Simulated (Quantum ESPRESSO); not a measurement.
# Simulated XPS, UPS and emission spectra of HgS, part 7 of 15

What would valence photoemission of HgS look like, and what sets its shape?

Quantum ESPRESSO 7.5; DFT, PBE, plane waves, ultrasoft GBRV pseudopotentials, scalar-relativistic (the session's first sound run).

So far. Step 5 (The base run: bands): The path shows an indirect gap of 1.43 eV (valence top between Γ and A, conduction bottom at Γ). The least direct gap is 1.46 eV. Step 6 (With spin–orbit coupling: self-consistent run): The run ends at a pressure of 3.59 GPa, with forces up to 0.23 eV/Å.

### Step 8. Projected DOS and spectra

Level of this step: DFT, PBE, plane waves, norm-conserving PseudoDojo pseudopotentials, with spin-orbit coupling (Quantum ESPRESSO).

projwfc.x splits the states by atom and shell, which the spectra need, since each shell has its own cross section.

The input, projwfc.in:

```
&projwfc
  prefix = 'pes'
  outdir = './tmp'
  filpdos = 'pes'
  ngauss = 0
  degauss = 0.00588
  DeltaE = 0.05
  Emin = -20.37
  Emax = 21.63
/
```

The run is started by

```console
OMP_NUM_THREADS=1 mpirun -n 4 projwfc.x -nk 4 -in projwfc.in > projwfc.out
```

Output:

```text
[banner, memory and clock lines left out]
Program PROJWFC v.7.5 starts

          URL

     ./tmp/pes.save/

     IMPORTANT: XC functional enforced from input :
     Exchange-correlation= PBE
                           (   1   4   3   4   0   0   0)
     Any further DFT definition will be discarded
     Please, verify this is what you really want

     G-vector sticks info

     Gaussian broadening (read from input): ngauss,degauss=   0    0.005880

     Calling projwave ....

  Problem Sizes
  natomwfc =           84
  nbnd     =          110
  nkstot   =           69
  npwx     =         8706
  nkb      =          246

     Atomic states used for projection
     (read from pseudopotential files):

     state #   1: atom   1 (Hg ), wfc  1 (l=0 j=0.5 m_j=-0.5)
     state #   2: atom   1 (Hg ), wfc  1 (l=0 j=0.5 m_j= 0.5)
     state #   3: atom   1 (Hg ), wfc  2 (l=1 j=1.5 m_j=-1.5)
     state #   4: atom   1 (Hg ), wfc  2 (l=1 j=1.5 m_j=-0.5)
     state #   5: atom   1 (Hg ), wfc  2 (l=1 j=1.5 m_j= 0.5)
     state #   6: atom   1 (Hg ), wfc  2 (l=1 j=1.5 m_j= 1.5)
     state #   7: atom   1 (Hg ), wfc  3 (l=1 j=0.5 m_j=-0.5)
     state #   8: atom   1 (Hg ), wfc  3 (l=1 j=0.5 m_j= 0.5)
     state #   9: atom   1 (Hg ), wfc  4 (l=2 j=2.5 m_j=-2.5)
     state #  10: atom   1 (Hg ), wfc  4 (l=2 j=2.5 m_j=-1.5)
     state #  11: atom   1 (Hg ), wfc  4 (l=2 j=2.5 m_j=-0.5)
     state #  12: atom   1 (Hg ), wfc  4 (l=2 j=2.5 m_j= 0.5)
     state #  13: atom   1 (Hg ), wfc  4 (l=2 j=2.5 m_j= 1.5)
     state #  14: atom   1 (Hg ), wfc  4 (l=2 j=2.5 m_j= 2.5)
     state #  15: atom   1 (Hg ), wfc  5 (l=2 j=1.5 m_j=-1.5)
     state #  16: atom   1 (Hg ), wfc  5 (l=2 j=1.5 m_j=-0.5)
     state #  17: atom   1 (Hg ), wfc  5 (l=2 j=1.5 m_j= 0.5)
     state #  18: atom   1 (Hg ), wfc  5 (l=2 j=1.5 m_j= 1.5)
     state #  19: atom   1 (Hg ), wfc  6 (l=0 j=0.5 m_j=-0.5)
     state #  20: atom   1 (Hg ), wfc  6 (l=0 j=0.5 m_j= 0.5)
     state #  21: atom   2 (Hg ), wfc  1 (l=0 j=0.5 m_j=-0.5)
     state #  22: atom   2 (Hg ), wfc  1 (l=0 j=0.5 m_j= 0.5)
     state #  23: atom   2 (Hg ), wfc  2 (l=1 j=1.5 m_j=-1.5)
     state #  24: atom   2 (Hg ), wfc  2 (l=1 j=1.5 m_j=-0.5)
     state #  25: atom   2 (Hg ), wfc  2 (l=1 j=1.5 m_j= 0.5)
     state #  26: atom   2 (Hg ), wfc  2 (l=1 j=1.5 m_j= 1.5)
     state #  27: atom   2 (Hg ), wfc  3 (l=1 j=0.5 m_j=-0.5)
     state #  28: atom   2 (Hg ), wfc  3 (l=1 j=0.5 m_j= 0.5)
     state #  29: atom   2 (Hg ), wfc  4 (l=2 j=2.5 m_j=-2.5)
     state #  30: atom   2 (Hg ), wfc  4 (l=2 j=2.5 m_j=-1.5)
[...]
state #  32: atom   2 (Hg ), wfc  4 (l=2 j=2.5 m_j= 0.5)
     state #  33: atom   2 (Hg ), wfc  4 (l=2 j=2.5 m_j= 1.5)
[...]
state #  44: atom   3 (Hg ), wfc  2 (l=1 j=1.5 m_j=-0.5)
[...]
state #  46: atom   3 (Hg ), wfc  2 (l=1 j=1.5 m_j= 1.5)
     state #  47: atom   3 (Hg ), wfc  3 (l=1 j=0.5 m_j=-0.5)
     state #  48: atom   3 (Hg ), wfc  3 (l=1 j=0.5 m_j= 0.5)
     state #  49: atom   3 (Hg ), wfc  4 (l=2 j=2.5 m_j=-2.5)
     state #  50: atom   3 (Hg ), wfc  4 (l=2 j=2.5 m_j=-1.5)
     state #  51: atom   3 (Hg ), wfc  4 (l=2 j=2.5 m_j=-0.5)
     state #  52: atom   3 (Hg ), wfc  4 (l=2 j=2.5 m_j= 0.5)
     state #  53: atom   3 (Hg ), wfc  4 (l=2 j=2.5 m_j= 1.5)
     state #  54: atom   3 (Hg ), wfc  4 (l=2 j=2.5 m_j= 2.5)
     state #  55: atom   3 (Hg ), wfc  5 (l=2 j=1.5 m_j=-1.5)
     state #  56: atom   3 (Hg ), wfc  5 (l=2 j=1.5 m_j=-0.5)
     state #  57: atom   3 (Hg ), wfc  5 (l=2 j=1.5 m_j= 0.5)
     state #  58: atom   3 (Hg ), wfc  5 (l=2 j=1.5 m_j= 1.5)
     state #  59: atom   3 (Hg ), wfc  6 (l=0 j=0.5 m_j=-0.5)
     state #  60: atom   3 (Hg ), wfc  6 (l=0 j=0.5 m_j= 0.5)
     state #  61: atom   4 (S  ), wfc  1 (l=0 j=0.5 m_j=-0.5)
     state #  62: atom   4 (S  ), wfc  1 (l=0 j=0.5 m_j= 0.5)
     state #  63: atom   4 (S  ), wfc  2 (l=1 j=1.5 m_j=-1.5)
     state #  64: atom   4 (S  ), wfc  2 (l=1 j=1.5 m_j=-0.5)
     state #  65: atom   4 (S  ), wfc  2 (l=1 j=1.5 m_j= 0.5)
     state #  66: atom   4 (S  ), wfc  2 (l=1 j=1.5 m_j= 1.5)
     state #  67: atom   4 (S  ), wfc  3 (l=1 j=0.5 m_j=-0.5)
     state #  68: atom   4 (S  ), wfc  3 (l=1 j=0.5 m_j= 0.5)
     state #  69: atom   5 (S  ), wfc  1 (l=0 j=0.5 m_j=-0.5)
     state #  70: atom   5 (S  ), wfc  1 (l=0 j=0.5 m_j= 0.5)
     state #  71: atom   5 (S  ), wfc  2 (l=1 j=1.5 m_j=-1.5)
     state #  72: atom   5 (S  ), wfc  2 (l=1 j=1.5 m_j=-0.5)
     state #  73: atom   5 (S  ), wfc  2 (l=1 j=1.5 m_j= 0.5)
     state #  74: atom   5 (S  ), wfc  2 (l=1 j=1.5 m_j= 1.5)
     state #  75: atom   5 (S  ), wfc  3 (l=1 j=0.5 m_j=-0.5)
     state #  76: atom   5 (S  ), wfc  3 (l=1 j=0.5 m_j= 0.5)
     state #  77: atom   6 (S  ), wfc  1 (l=0 j=0.5 m_j=-0.5)
     state #  78: atom   6 (S  ), wfc  1 (l=0 j=0.5 m_j= 0.5)
     state #  79: atom   6 (S  ), wfc  2 (l=1 j=1.5 m_j=-1.5)
     state #  80: atom   6 (S  ), wfc  2 (l=1 j=1.5 m_j=-0.5)
     state #  81: atom   6 (S  ), wfc  2 (l=1 j=1.5 m_j= 0.5)
     state #  82: atom   6 (S  ), wfc  2 (l=1 j=1.5 m_j= 1.5)
     state #  83: atom   6 (S  ), wfc  3 (l=1 j=0.5 m_j=-0.5)
     state #  84: atom   6 (S  ), wfc  3 (l=1 j=0.5 m_j= 0.5)

 k =   0.0000000000  0.0000000000  0.0000000000
==== e(   1) =  -105.16148 eV ====
     psi = 0.166*[#   1]+0.166*[#   2]+0.166*[#  21]+0.166*[#  22]+0.166*[#  41]
          +0.166*[#  42]
    |psi|^2 = 1.000
==== e(   2) =  -105.16148 eV ====
     psi = 0.166*[#   1]+0.166*[#   2]+0.166*[#  21]+0.166*[#  22]+0.166*[#  41]
          +0.166*[#  42]
    |psi|^2 = 1.000
==== e(   3) =  -105.16146 eV ====
     psi = 0.166*[#   1]+0.166*[#   2]+0.166*[#  21]+0.166*[#  22]+0.166*[#  41]
          +0.166*[#  42]
    |psi|^2 = 1.000
==== e(   4) =  -105.16146 eV ====
     psi = 0.166*[#   1]+0.166*[#   2]+0.166*[#  21]+0.166*[#  22]+0.166*[#  41]
          +0.166*[#  42]
    |psi|^2 = 1.000
==== e(   5) =  -105.16146 eV ====
     psi = 0.166*[#   1]+0.166*[#   2]+0.166*[#  21]+0.166*[#  22]+0.166*[#  41]
          +0.166*[#  42]
    |psi|^2 = 1.000
==== e(   6) =  -105.16146 eV ====
     psi = 0.166*[#   1]+0.166*[#   2]+0.166*[#  21]+0.166*[#  22]+0.166*[#  41]
          +0.166*[#  42]
    |psi|^2 = 1.000
==== e(   7) =   -67.15070 eV ====
     psi = 0.167*[#   7]+0.167*[#   8]+0.167*[#  27]+0.167*[#  28]+0.167*[#  47]
          +0.167*[#  48]
    |psi|^2 = 1.000
==== e(   8) =   -67.15070 eV ====
     psi = 0.167*[#   7]+0.167*[#   8]+0.167*[#  27]+0.167*[#  28]+0.167*[#  47]
          +0.167*[#  48]
    |psi|^2 = 1.000
==== e(   9) =   -67.15068 eV ====
     psi = 0.166*[#   7]+0.166*[#   8]+0.166*[#  27]+0.166*[#  28]+0.166*[#  47]
          +0.166*[#  48]
[...]
+0.095*[#  46]+0.072*[#   4]+0.072*[#   5]+0.072*[#  24]+0.072*[#  25]
          +0.072*[#  44]+0.072*[#  45]
[...]
+0.107*[#  78]+0.045*[#  19]+0.045*[#  20]+0.045*[#  39]+0.045*[#  40]
          +0.045*[#  59]+0.045*[#  60]+0.003*[#  10]+0.003*[#  13]+0.003*[#  16]
          +0.003*[#  17]+0.003*[#  30]+0.003*[#  33]+0.003*[#  36]+0.003*[#  37]
          +0.003*[#  50]+0.003*[#  53]+0.003*[#  56]+0.003*[#  57]+0.003*[#  15]
[...]
+0.002*[#  49]+0.002*[#  54]
[...]
+0.002*[#  49]+0.002*[#  54]
[...]
+0.001*[#  81]
[...]
+0.001*[#  81]
[...]
+0.001*[#  57]
[...]
+0.001*[#  57]
[...]
+0.001*[#  51]+0.001*[#  52]
[...]
+0.001*[#  51]+0.001*[#  52]
[...]
+0.001*[#  51]+0.001*[#  52]+0.001*[#  53]
[...]
+0.001*[#  51]+0.001*[#  52]+0.001*[#  53]
[...]
+0.001*[#  73]+0.001*[#  80]+0.001*[#  81]
[...]
+0.001*[#  73]+0.001*[#  80]+0.001*[#  81]
[...]
+0.002*[#  72]+0.002*[#  73]+0.002*[#  80]+0.002*[#  81]
[...]
+0.002*[#  72]+0.002*[#  73]+0.002*[#  80]+0.002*[#  81]
[...]
+0.002*[#  71]+0.002*[#  74]+0.002*[#  79]+0.002*[#  82]
[...]
+0.002*[#  71]+0.002*[#  74]+0.002*[#  79]+0.002*[#  82]
[...]
+0.001*[#  40]+0.001*[#  59]+0.001*[#  60]
[...]
+0.001*[#  40]+0.001*[#  59]+0.001*[#  60]
[...]
+0.001*[#  40]+0.001*[#  59]+0.001*[#  60]
[...]
+0.001*[#  40]+0.001*[#  59]+0.001*[#  60]
[...]
+0.001*[#  39]+0.001*[#  40]+0.001*[#  59]+0.001*[#  60]
[...]
+0.001*[#  39]+0.001*[#  40]+0.001*[#  59]+0.001*[#  60]
[...]
+0.033*[#  32]+0.033*[#  51]+0.033*[#  52]
[...]
+0.033*[#  32]+0.033*[#  51]+0.033*[#  52]
[...]
+0.037*[#  34]+0.037*[#  49]+0.037*[#  54]
[...]
+0.037*[#  34]+0.037*[#  49]+0.037*[#  54]
[...]
+0.003*[#  35]+0.003*[#  38]+0.003*[#  55]+0.003*[#  58]
[...]
+0.003*[#  35]+0.003*[#  38]+0.003*[#  55]+0.003*[#  58]
[...]
+0.001*[#  35]+0.001*[#  38]+0.001*[#  55]+0.001*[#  58]
[...]
+0.001*[#  35]+0.001*[#  38]+0.001*[#  55]+0.001*[#  58]
[...]
+0.002*[#  29]+0.002*[#  34]+0.002*[#  49]+0.002*[#  54]
[...]
+0.002*[#  29]+0.002*[#  34]+0.002*[#  49]+0.002*[#  54]
[...]
+0.001*[#  69]+0.001*[#  70]+0.001*[#  77]+0.001*[#  78]
[...]
+0.001*[#  69]+0.001*[#  70]+0.001*[#  77]+0.001*[#  78]
[...]
+0.002*[#  29]+0.002*[#  34]+0.002*[#  49]+0.002*[#  54]
[...]
+0.002*[#  29]+0.002*[#  34]+0.002*[#  49]+0.002*[#  54]
[...]
k =   0.0000000000  0.0000000000  0.1091248947
[...]
+0.167*[#  48]
[...]
+0.167*[#  48]
[...]
+0.001*[#  38]+0.001*[#  55]+0.001*[#  58]
[...]
+0.002*[#  51]+0.002*[#  52]+0.002*[#  53]
[...]
+0.001*[#  73]+0.001*[#  80]+0.001*[#  81]
[...]
+0.003*[#  78]
[...]
+0.002*[#  82]
[...]
+0.001*[#  32]+0.001*[#  51]+0.001*[#  52]
[...]
+0.076*[#  56]+0.076*[#  57]
[...]
+0.001*[#  59]+0.001*[#  60]
[...]
+0.002*[#  55]+0.002*[#  58]
[...]
+0.002*[#  74]+0.002*[#  79]+0.002*[#  82]
[...]
+0.002*[#  57]+0.002*[#  59]+0.002*[#  60]
[...]
+0.002*[#  59]+0.002*[#  60]
[...]
+0.041*[#  32]+0.041*[#  51]+0.041*[#  52]
[...]
+0.035*[#  32]+0.035*[#  51]+0.035*[#  52]
[...]
+0.001*[#  71]+0.001*[#  74]+0.001*[#  79]+0.001*[#  82]
[...]
+0.002*[#  69]+0.002*[#  70]+0.002*[#  77]+0.002*[#  78]
[...]
+0.002*[#  69]+0.002*[#  70]+0.002*[#  77]+0.002*[#  78]
[...]
+0.002*[#  71]+0.002*[#  74]+0.002*[#  79]+0.002*[#  82]
[...]
+0.001*[#  77]+0.001*[#  78]
[...]
+0.001*[#  78]
[...]
+0.001*[#  52]
[...]
+0.002*[#  78]
[...]
+0.002*[#  54]
[...]
+0.002*[#  53]+0.002*[#  54]
[...]
+0.001*[#  69]+0.001*[#  70]+0.001*[#  77]+0.001*[#  78]
[...]
+0.001*[#  35]+0.001*[#  38]+0.001*[#  55]+0.001*[#  58]
[...]
+0.038*[#  83]+0.038*[#  84]+0.016*[#  6
[... cut ...]
  79]+0.002*[#  82]+0.001*[#  16]+0.001*[#  17]+0.001*[#  36]
          +0.001*[#  37]+0.001*[#  56]+0.001*[#  57]
[...]
+0.001*[#  40]+0.001*[#  59]+0.001*[#  60]
[...]
+0.001*[#  40]+0.001*[#  59]+0.001*[#  60]
[...]
+0.002*[#  83]+0.002*[#  84]
[...]
+0.001*[#  35]+0.001*[#  38]+0.001*[#  55]+0.001*[#  58]
[...]
+0.001*[#  59]+0.001*[#  60]
[...]
|psi|^2 = 0.971
==== e(  69) =     6.49342 eV ====
     psi = 0.077*[#  63]+0.077*[#  66]+0.077*[#  71]+0.077*[#  74]+0.077*[#  79]
[...]
+0.001*[#  35]+0.001*[#  38]+0.001*[#  55]+0.001*[#  58]
    |psi|^2 = 0.956
==== e(  70) =     6.58239 eV ====
     psi = 0.072*[#  67]+0.072*[#  68]+0.072*[#  75]+0.072*[#  76]+0.072*[#  83]
[...]
+0.001*[#  37]+0.001*[#  56]+0.001*[#  57]
    |psi|^2 = 0.959
==== e(  71) =     6.93979 eV ====
     psi = 0.050*[#  63]+0.050*[#  66]+0.050*[#  71]+0.050*[#  74]+0.050*[#  79]
[...]
|psi|^2 = 0.956
==== e(  72) =     7.04645 eV ====
     psi = 0.063*[#  67]+0.063*[#  68]+0.063*[#  75]+0.063*[#  76]+0.063*[#  83]
[...]
|psi|^2 = 0.967
==== e(  73) =     7.23496 eV ====
     psi = 0.069*[#  64]+0.069*[#  65]+0.069*[#  72]+0.069*[#  73]+0.069*[#  80]
[...]
|psi|^2 = 0.955
==== e(  74) =     7.31439 eV ====
     psi = 0.068*[#  67]+0.068*[#  68]+0.068*[#  75]+0.068*[#  76]+0.068*[#  83]
[...]
|psi|^2 = 0.959
==== e(  75) =     7.88286 eV ====
     psi = 0.051*[#  63]+0.051*[#  66]+0.051*[#  71]+0.051*[#  74]+0.051*[#  79]
[...]
+0.002*[#  55]+0.002*[#  56]+0.002*[#  57]+0.002*[#  58]+0.001*[#  61]
          +0.001*[#  62]+0.001*[#  69]+0.001*[#  70]+0.001*[#  77]+0.001*[#  78]

    |psi|^2 = 0.962
==== e(  76) =     7.90620 eV ====
     psi = 0.056*[#  63]+0.056*[#  66]+0.056*[#  71]+0.056*[#  74]+0.056*[#  79]
          +0.056*[#  82]+0.045*[#  67]+0.045*[#  68]+0.045*[#  75]+0.045*[#  76]
          +0.045*[#  83]+0.045*[#  84]+0.041*[#  64]+0.041*[#  65]+0.041*[#  72]
          +0.041*[#  73]+0.041*[#  80]+0.041*[#  81]+0.005*[#  10]+0.005*[#  13]
          +0.005*[#  30]+0.005*[#  33]+0.005*[#  50]+0.005*[#  53]+0.004*[#  19]
          +0.004*[#  20]+0.004*[#  39]+0.004*[#  40]+0.004*[#  59]+0.004*[#  60]
          +0.003*[#  11]+0.003*[#  12]+0.003*[#  31]+0.003*[#  32]+0.003*[#  51]
          +0.003*[#  52]+
```

It took 7.7 s on 4 MPI ranks of Arm Neoverse V2, shared host; 32 s of CPU time.

This step gave:

* gap from the DOS mesh: 1.39 eV
* share of occupied states in no projected shell: 0.0099 of the occupied states in the window

The DOS has structure finer than the step of the table below, so its rows give means over 1 eV, whole bins alone (the curve runs from -15.0 to 9.97 eV). Peaks (eV: height): total -7.2: 21.9, -5.7: 20.4, -5.2: 19.6, -4.1: 8.34; Hg 5d -7.2: 21.0, -6.6: 6.01, -5.7: 18.2, -5.2: 18.7; S 3p -4.0: 2.94, -1.8: 4.56, -1.1: 4.35, -0.6: 5.16; S 3s -12.8: 4.86, -12.1: 7.72; Hg 6s -12.8: 0.727, -4.1: 2.78, 2.4: 1.41, 3.5: 1.43.

* holds the states left over by the projection beside any projected weight of its own. Table of DOS by E, zero at the valence-band maximum; means over each step; values in states/eV/cell:

| E (eV) | total | Hg 5d | S 3p | S 3s | Hg 6s | Hg 6p* |
| --- | --- | --- | --- | --- | --- | --- |
| -14 | 0.00324 | 2.6e-4 | 2.9e-5 | 0.00210 | 8.4e-4 | 0 |
| -13 | 3.30 | 0.390 | 0.0430 | 2.45 | 0.405 | 0.00146 |
| -12 | 2.70 | 0.146 | 0.0250 | 2.43 | 0.0845 | 0.00416 |
| -11 | 0 | 0 | 0 | 0 | 0 | 0 |
| -10 | 0 | 0 | 0 | 0 | 0 | 0 |
| -9 | 9.9e-5 | 7.5e-5 | 1.8e-5 | 0 | 4.7e-6 | 0 |
| -8 | 3.93 | 3.24 | 0.486 | 0.117 | 0.0702 | 0.0191 |
| -7 | 9.90 | 8.95 | 0.638 | 0.148 | 0.130 | 0.0321 |
| -6 | 8.84 | 7.56 | 0.959 | 0.135 | 0.164 | 0.0260 |
| -5 | 7.39 | 6.91 | 0.303 | 0.0897 | 0.0824 | 0.0117 |
| -4 | 5.16 | 1.33 | 1.99 | 0.158 | 1.64 | 0.0453 |
| -3 | 2.63 | 0.252 | 1.86 | 0.0974 | 0.343 | 0.0788 |
| -2 | 4.18 | 0.313 | 3.48 | 0.0547 | 0.183 | 0.150 |
| -1 | 4.72 | 0.431 | 3.91 | 0.0365 | 0.169 | 0.169 |
| 0 | 1.25 | 0.127 | 1.05 | 0.00317 | 0.0431 | 0.0292 |
| 1 | 0.0156 | 0.00174 | 0.00687 | 0.00216 | 0.00440 | 3.9e-4 |
| 2 | 1.69 | 0.0806 | 0.643 | 0.0906 | 0.577 | 0.297 |
| 3 | 3.49 | 0.115 | 1.22 | 0.113 | 1.15 | 0.895 |
| 4 | 2.61 | 0.0439 | 0.522 | 0.0269 | 0.464 | 1.55 |
| 5 | 2.76 | 0.0137 | 0.179 | 0.00787 | 0.119 | 2.44 |
| 6 | 3.48 | 0.0186 | 0.175 | 0.00800 | 0.123 | 3.16 |
| 7 | 3.73 | 0.0214 | 0.171 | 0.00726 | 0.125 | 3.41 |
| 8 | 2.20 | 0.00477 | 0.0381 | 0.00154 | 0.0191 | 2.14 |
| 9 | 3.23 | 0.00381 | 0.0393 | 0.00155 | 0.0108 | 3.17 |

Maxima picked by a test of local sharpness, so broad peaks and shoulders can be missing; peaks within 0.45 eV of a curve's cut are left out. Valence peaks, by row:

| photon energy (eV) | binding energy (eV) | height (% of the maximum within 13 eV) | main shell | its share (%) |
| --- | --- | --- | --- | --- |
| 21.2 | 7.204 | 86.51 | Hg 5d | 90.54 |
| 21.2 | 5.604 | 100 | Hg 5d | 85.28 |
| 21.2 | 4.054 | 47.49 | S 3p | 64.39 |
| 21.2 | 1.804 | 60.27 | S 3p | 93 |
| 21.2 | 1.204 | 58.96 | S 3p | 92.6 |
| 21.2 | 0.6535 | 62.51 | S 3p | 92.41 |
| 40.8 | 12.65 | 6.539 | Hg 5d | 58.04 |
| 40.8 | 7.204 | 91.67 | Hg 5d | 99.68 |
| 40.8 | 5.554 | 100 | Hg 5d | 99.66 |
| 40.8 | 5.354 | 99.49 | Hg 5d | 99.71 |
| 40.8 | 4.104 | 18.31 | Hg 5d | 96.58 |
| 40.8 | 0.6535 | 5.519 | Hg 5d | 82.8 |
| 1254 | 12.6 | 16.92 | S 3s | 75.83 |
| 1254 | 7.204 | 91.5 | Hg 5d | 98.46 |
| 1254 | 5.554 | 100 | Hg 5d | 98.24 |
| 1254 | 5.354 | 99.29 | Hg 5d | 98.5 |
| 1254 | 4.104 | 22.29 | Hg 5d | 78.19 |
| 1254 | 1.804 | 8.193 | Hg 5d | 47.6 |
| 1254 | 1.204 | 8.18 | Hg 5d | 50.1 |
| 1254 | 0.6535 | 8.744 | Hg 5d | 51.52 |
| 1487 | 12.6 | 15.64 | S 3s | 73.87 |
| 1487 | 7.204 | 91.55 | Hg 5d | 98.68 |
| 1487 | 5.554 | 100 | Hg 5d | 98.53 |
| 1487 | 5.354 | 99.35 | Hg 5d | 98.73 |
| 1487 | 4.104 | 21.8 | Hg 5d | 80.2 |
| 1487 | 1.804 | 7.269 | Hg 5d | 53.81 |
| 1487 | 1.204 | 7.285 | Hg 5d | 56.41 |
| 1487 | 0.6535 | 7.811 | Hg 5d | 57.85 |
| 9252 | 12.65 | 16.88 | S 3s | 68.07 |
| 9252 | 7.204 | 91.45 | Hg 5d | 98.59 |
| 9252 | 5.554 | 100 | Hg 5d | 98.32 |
| 9252 | 5.354 | 99.42 | Hg 5d | 98.46 |
| 9252 | 4.104 | 27.18 | Hg 5d | 64.18 |
| 9252 | 1.854 | 5.802 | Hg 5d | 67.29 |
| 9252 | 0.6535 | 6.25 | Hg 5d | 72.15 |

Spectra as before, but with a recipe of its own (widths, and in some runs the light), which changes peak heights and what is resolved: Gaussian 0.1 eV, Lorentzian 0.2 eV plus 0.03 times the binding energy, linear light, analyser at 0°, Fermi edge at 20 K; some photon energies differ too.

Side by side:

| quantity | this run | base run | difference |
| --- | --- | --- | --- |
| gap from the DOS mesh (eV) | 1.39 | 1.425 | -0.0350 |

One result that differs is the gap from the DOS mesh, 1.39 eV against 1.43 eV.

(Part 7 of 15 ends here.)

[Logs are printed without paths, hosts, clocks, repeated set-up lines and the standing remarks that a program may print on its own settings, such as how far it seeks lower states.]

[Hosts, paths, dates, database ids (printed as entryN), source tags and the programs' standing remarks are cut or masked in the printed files.]

[Maps of the electrostatic potential energy from the unnamed code leave out the sawtooth potential of an applied field or a dipole correction, so their vacuum need not be flat; work functions include it.]

[Peak lists hold at most the 14 tallest peaks of each spectrum; further lines can be left out.]
